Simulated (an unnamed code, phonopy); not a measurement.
## AgCl (Chlorargyrite): highest at Gamma without the LO-TO term against volume, fitted and tested on a withheld row

The database entry behind the starting cell differs from later determinations by our own check (an axis about 1.4 % short against later determinations), so it need not match the best structure at ambient conditions.

System: AgCl (Chlorargyrite), 1 Ag and 1 Cl in the cell, space group Fm-3m. From the study “AgCl (Chlorargyrite, Fm-3m): a volume series of phonon spectra”.

Method: DFT LDA, scalar-relativistic, plane waves, PAW (unnamed code). Settings shared by all rows: cutoff 420 eV.

Computed values, one withheld:

```
volume (Å³/atom)  highest at Gamma without the LO-TO term (cm⁻¹)
           18.61                                          144.32
          18.898                                          137.09
          19.186                                          129.91
          19.474                                          122.76
          19.761                                          115.62
          20.145                                               ?
```

**Question.** Fit the rows given and predict the highest at Gamma without the LO-TO term at volume = 20.145 Å³/atom.

**Law.** A mode with a constant Grüneisen parameter γ obeys ln ω = const − γ ln V, a straight line in u = ln(V/19.474). In symbols, ln ω = c0 + c1 u, with highest at Gamma without the LO-TO term in cm⁻¹.

**Fit.** Least squares on 5 rows: the means are -0.0151348 for u and 4.86398 for ln ω; the sums about the means are Sxx = 0.00225158 and Sxy = -0.00830717. So c1 = Sxy/Sxx = -3.6895 and c0 = 4.86398 − c1 × (-0.0151348) = 4.8081.

```
volume (Å³/atom)          u    ln ω  computed      fit  computed − fit
           18.61  -0.045381  4.9720    144.32  144.826          -0.506
          18.898  -0.030024  4.9206    137.09  136.848           0.242
          19.186  -0.014899  4.8668    129.91  129.421           0.489
          19.474          0  4.8102    122.76  122.499           0.261
          19.761    0.01463  4.7503    115.62  116.062          -0.442
```

The slope gives γ = −c1 = 3.69: the frequency falls as the cell expands.

**Prediction.** At volume = 20.145 Å³/atom, u = 0.033876, the fit gives ln ω = 4.6831, so the law predicts 108.106 cm⁻¹. The computed value is 106.06 cm⁻¹, 2.046 below the prediction (1.9 % of it). The row lies beyond the fitted rows, so this is an extrapolation.

So the prediction fails: the law follows the fitted rows but not this one.

Measured cost of this study's runs, whether or not they are used above (unnamed code, LDA, AgCl, 2 atoms, cutoff 420 eV), all on 4 threads of Arm Neoverse V2, shared host:

| run | k-mesh | q-mesh | runs | wall time |
| --- | --- | --- | --- | --- |
| SCF | 6×6×6 | – | 1 | 0.34 s |
| cell relaxation | 8×8×8 | – | 2 | 0.78 to 1.8 s each |
| DFPT phonons | 8×8×8 | 4×4×4 | 6 | 69 to 72 s each |
| SCF | 8×8×8 | – | 5 | 0.44 to 0.46 s each |

[Logs are printed without paths, hosts, clocks, repeated set-up lines and the standing remarks that a program may print on its own settings, such as how far it seeks lower states.]

[Hosts, paths, dates, database ids (printed as entryN), source tags and the programs' standing remarks are cut or masked in the printed files.]

[A step with changed settings may run another functional than the one named; its input shows which.]
